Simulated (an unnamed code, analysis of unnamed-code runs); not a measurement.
# F centre in CaF2: optical absorption band, r2SCAN, part 2 of 2

Aim: the optical absorption band of the F centre in CaF2, to be set beside the measurement. Set-up: r2SCAN, 96-site cell, r2SCAN lattice, 500 eV, k: the zone centre alone. The model is a cell of 96 host atoms with 1 F taken out. The excitation energy is a difference of total energies with one electron moved up within one spin channel. A meta-GGA costs about twice a GGA and mends lattice constants and part of the gap.

unnamed code; r2SCAN, 96-site cell, r2SCAN lattice, 500 eV, k: the zone centre alone.

So far, integral of the absolute spin density (μB): step 2 (relaxation, charge 0) 1.02.

## Step 3: Ground state

Both spins' levels are needed to pick the two between which the electron moves, so the ground state is solved with empty bands.

This step: plane-wave PAW DFT, r2SCAN; single point of a defect supercell.

Input file ground/input.yaml:

```yaml
crystal:
  lattice:
    - [10.87761723, 0.0, 0.0]
    - [0.0, 10.87761723, 0.0]
    - [0.0, 0.0, 10.87761723]
  atoms:
    - { symbol: Ca, position: [1.9583e-05, 1.9583e-05, 1.9583e-05] }
    - { symbol: Ca, position: [0.000277832, 0.250010142, 0.250010142] }
[... 3 atom lines left out ...]
    - { symbol: F, position: [0.126442808, 0.375, 0.375] }
    - { symbol: F, position: [0.375, 0.126442808, 0.375] }
    - { symbol: F, position: [0.375, 0.375, 0.126442808] }
[... 6 atom lines left out ...]
    - { symbol: Ca, position: [0.248519632, 0.248519632, 0.501480368] }
[... 3 atom lines left out ...]
    - { symbol: F, position: [0.375, 0.375, 0.623557192] }
[... 6 atom lines left out ...]
    - { symbol: Ca, position: [0.248519632, 0.501480368, 0.248519632] }
[... 3 atom lines left out ...]
    - { symbol: F, position: [0.375, 0.623557192, 0.375] }
[... 15 atom lines left out ...]
    - { symbol: F, position: [0.375350093, 0.62539536, 0.62539536] }
[... 2 atom lines left out ...]
    - { symbol: Ca, position: [0.501480368, 0.248519632, 0.248519632] }
[... 3 atom lines left out ...]
    - { symbol: F, position: [0.623557192, 0.375, 0.375] }
[... 15 atom lines left out ...]
    - { symbol: F, position: [0.62539536, 0.375350093, 0.62539536] }
[... 14 atom lines left out ...]
    - { symbol: Ca, position: [0.501480368, 0.501480368, 0.501480368] }
[... 10 atom lines left out ...]
    - { symbol: F, position: [0.875, 0.875, 0.875] }
basis:
  ecutwfc: 500
  xc_grid: 2
hamiltonian:
  xc: r2scan
kpoints:
  mp_grid: { grid: [1, 1, 1] }
magnetization:
  spin_polarized: true
  initial_magnetization: 1
  spin_locking: { lock_magnetization: hard }
scf:
  occupations: { method: fermi_dirac, width: 0.01 }
  max_iter: 120
  n_extra_bands: 30
  lower_state_search: "off"
output:
  forces: true
  eigenvalues: true
  eigenstates: { localisation: true }
checkpoint:
  read: "../relax.run"
  write: "../ground.run"
  compress: false
  write_wavefunctions: true
  write_every: 100000
```

The run is started by

```
$ dft run input.yaml --threads 2 --pin off --max-ram 4710MiB --backend cpu --events-out ev --progress --plain --runs-dir out
```

Numbers of over 12 decimals in the logs are rounded to 6 here.

The program printed:

```text
[...]
Warning: the band count 411 (scf.n_extra_bands) hosts the net moment |M| = 1.0000 μB (N_el = 761) but caps the reachable moment at 2·n_bands − N_el = 61.0000 μB, below the 476 bands that the automatic rule leaves for it — a moment growing past the seed, or [...]
[...]
Crystal: 95 atoms, lattice volume = 1287.067 Å³
Basis set: ecut = 500 eV, 32675 PW (Γ), exchange–correlation on 160×160×160 points (8 copies of the dense FFT grid, shifted against one another)
Bands: 411, of which v1, the nominal top of the filled ones, is band 381 counted from 1 (380 counted from 0)
Symmetry: 24 space group operations
[...]
k-points: 1
[...]
--- Forces (eV/Å), atoms counted from 1 ---
  atom   1  Ca     0.00042754     0.00042754     0.00042754
  atom   2  Ca    -0.00286757    -0.00246073    -0.00246073
  [... 3 atoms left out ...]
  atom   6  F      0.00077788    -0.00000000     0.00000000
  atom   7  F     -0.00000000     0.00077788    -0.00000000
  atom   8  F     -0.00000000     0.00000000     0.00077788
  [... 6 atoms left out ...]
  atom  15  Ca     0.00189887     0.00189887    -0.00189887
  [... 3 atoms left out ...]
  atom  19  F     -0.00000000     0.00000000    -0.00077788
  [... 6 atoms left out ...]
  atom  26  Ca     0.00189887    -0.00189887     0.00189887
  [... 3 atoms left out ...]
  atom  30  F     -0.00000000    -0.00077788    -0.00000000
  [... 18 atoms left out ...]
  atom  49  Ca    -0.00189887     0.00189887     0.00189887
  [... 3 atoms left out ...]
  atom  53  F     -0.00077788    -0.00000000     0.00000000
  [... 30 atoms left out ...]
  atom  84  Ca    -0.00189887    -0.00189887    -0.00189887
  [... 11 atoms left out ...]
  max |Σ_I F_I| component: 9.11e-18 eV/Å
--- Band table (eV) ---
[...]
[key lines of the parts left out:]
SCF converged after 2 iterations
Magnetization: 1.0000 μB (381.0000 up, 380.0000 down)
Free energy (F): -109525.886815 eV
Fermi energy:    9.487845 (↑ 9.877681, ↓ 6.515506) eV
```

Elapsed: 54 s, on 2 threads of Intel Xeon Platinum 8259CL at 2.50GHz (Skylake/Cascade Lake), shared host; peak memory 3.6 GiB.

This step gave:

- free energy: -109525.8868 eV
- total moment: 1 μB
- integral of the absolute spin density: 1.021 μB
- spin contamination: 5.56e-4

States next to the filling edge at the first k-point, on the run's own zero (eigenstates.tsv). The participation number counts the atoms that a state is spread over, of 95; bands count from 0.

```
spin  band  energy (eV)  occupation  participation  largest share on  share
down   374        2.715        1.00           49.5               F23   0.03
down   375        2.715        1.00           51.5               F35   0.03
down   376        2.715        1.00           49.5               F23   0.03
down   377        2.798        1.00           60.9               F68   0.02
down   378        2.798        1.00           60.9               F82   0.02
down   379        2.798        1.00           60.8               F41   0.02
down   380       10.222        0.00           17.4              Ca15   0.10
down   381       11.174        0.00           63.3              Ca15   0.04
down   382       11.555        0.00           56.7              Ca84   0.05
down   383       11.555        0.00           57.5              Ca26   0.05
down   384       11.555        0.00           61.5              Ca26   0.05
  up   375        2.713        1.00           51.2               F35   0.03
  up   376        2.713        1.00           49.4               F23   0.03
  up   377        2.796        1.00           60.2               F82   0.02
  up   378        2.796        1.00           60.2               F93   0.02
  up   379        2.796        1.00           60.2               F58   0.02
  up   380        8.754        1.00            9.6              Ca15   0.14
  up   381       11.002        0.00           89.3               F47   0.01
  up   382       11.478        0.00           33.8              Ca84   0.08
  up   383       11.478        0.00           35.4              Ca49   0.08
  up   384       11.478        0.00           33.0              Ca15   0.09
  up   385       11.769        0.00           50.9              Ca75   0.05
```

Under r2SCAN at the zone centre alone, the highest filled state is spin up, spread over 10 of 95 atoms, and the lowest empty one, 1.47 eV above it, is spin down, spread over 17 of 95 atoms.

The atoms' spheres hold 0.20 of the 1 μB, none over 0.03 μB.

## Step 4: Excited state at the ground state's structure

One electron is moved to the upper level and held there by its overlap; at the ground state's structure the energy difference is the vertical absorption.

This step: plane-wave PAW DFT, r2SCAN; single point of a defect supercell.

excited/input.yaml, as its differences from ground/input.yaml of step 3:

```diff
@@ -44,4 +44,9 @@
 scf:
-  occupations: { method: fermi_dirac, width: 0.01 }
-  max_iter: 120
+  occupations:
+    method: fermi_dirac
+    width: 0.01
+    excite:
+      from: { channel: up, k: 0, band: v1, track: overlap }
+      to: { channel: up, k: 0, band: [c2, c4], track: overlap }
+  max_iter: 150
   n_extra_bands: 30
@@ -50,7 +55,5 @@
   forces: true
-  eigenvalues: true
-  eigenstates: { localisation: true }
 checkpoint:
-  read: "../relax.run"
-  write: "../ground.run"
+  read: "../ground.run"
+  write: "../excited.run"
   compress: false
```

The program printed:

```text
[...]
Crystal: 95 atoms, lattice volume = 1287.067 Å³
Basis set: ecut = 500 eV, 32675 PW (Γ), exchange–correlation on 160×160×160 points (8 copies of the dense FFT grid, shifted against one another)
Bands: 411, of which v1, the nominal top of the filled ones, is band 381 counted from 1 (380 counted from 0)
Symmetry: 24 space group operations
[...]
k-points: 1
Excitation: hole v1 ↑ at k 0, (0, 0, 0); particle c2 to c4 ↑ at k 0, (0, 0, 0); 1.000000e0 electrons a cell; the bands as a deck names them, k counted from 0 among the points solved; in brackets its point in fractional reciprocal coordinates
[...]
--- Forces (eV/Å), atoms counted from 1 ---
  atom   1  Ca     0.00405044     0.00405044     0.00405044
  atom   2  Ca     0.00071462    -0.06022998    -0.06022998
  [... 3 atoms left out ...]
  atom   6  F      0.36416629    -0.00000000    -0.00000000
  atom   7  F      0.00000000     0.36416629     0.00000000
  atom   8  F     -0.00000000    -0.00000000     0.36416629
  [... 6 atoms left out ...]
  atom  15  Ca    -0.41508035    -0.41508035     0.41508035
  [... 3 atoms left out ...]
  atom  19  F     -0.00000000     0.00000000    -0.36416629
  [... 6 atoms left out ...]
  atom  26  Ca    -0.41508035     0.41508035    -0.41508035
  [... 3 atoms left out ...]
  atom  30  F     -0.00000000    -0.36416629     0.00000000
  [... 18 atoms left out ...]
  atom  49  Ca     0.41508035    -0.41508035    -0.41508035
  [... 3 atoms left out ...]
  atom  53  F     -0.36416629    -0.00000000    -0.00000000
  [... 30 atoms left out ...]
  atom  84  Ca     0.41508035     0.41508035     0.41508035
  [... 11 atoms left out ...]
  max |Σ_I F_I| component: 2.05e-16 eV/Å
--- Band table (eV) ---
[...]
[key lines of the parts left out:]
Converged-ψ floor refinement (derivative, response, wavefunction or occupation consumer): ⟨swp⟩=2.5  Hψ=1674  notcnv=0
SCF converged after 16 iterations
Magnetization: 1.0000 μB (381.0000 up, 380.0000 down)
Free energy (F): -109523.127427 eV
Fermi energy:    5.971490 (↑ 6.948296, ↓ 5.968627) eV  (of the remaining states, beside the excitation)
```

Elapsed: 2.8 min, on 2 threads; peak memory 3.8 GiB; 5.5 min of CPU time.

Reading the cycles: dr2 is the Hartree energy of the density residual (eV), the measure of convergence; HF is the Harris–Foulkes estimate of the energy, which meets the free energy F at convergence.

Read from the output:

```yaml
free_energy: -109523.1274 eV
total_moment: 1 μB
integral_of_the_absolute_spin_density: 1.008 μB
spin_contamination: 3.90e-4
```

## Step 5: Summary of results

| Property | Result |
| --- | --- |
| difference of the two Kohn-Sham levels | 2.72 eV |
| vertical absorption energy | 2.76 eV |
| time of the whole chain | 10 min on 2 threads |

In words: Vertical absorption energy: computed 2.76 eV, measured 3.3 eV; 0.54 eV below the measurement. The excited 2p-like state of an F centre is diffuse and lies near the conduction band, so small cells and semilocal functionals mix it with band states. The measured peak is a vertical transition broadened by phonons.

[Logs are printed without paths, hosts, clocks, repeated set-up lines and the standing remarks that a program may print on its own settings, such as how far it seeks lower states.]

[Hosts, paths, dates, database ids (printed as entryN), source tags and the programs' standing remarks are cut or masked in the printed files.]

[For some hosts the program warned that the k-mesh of the response run may be too coarse for force constants and the static dielectric constant; such warnings are not shown here.]
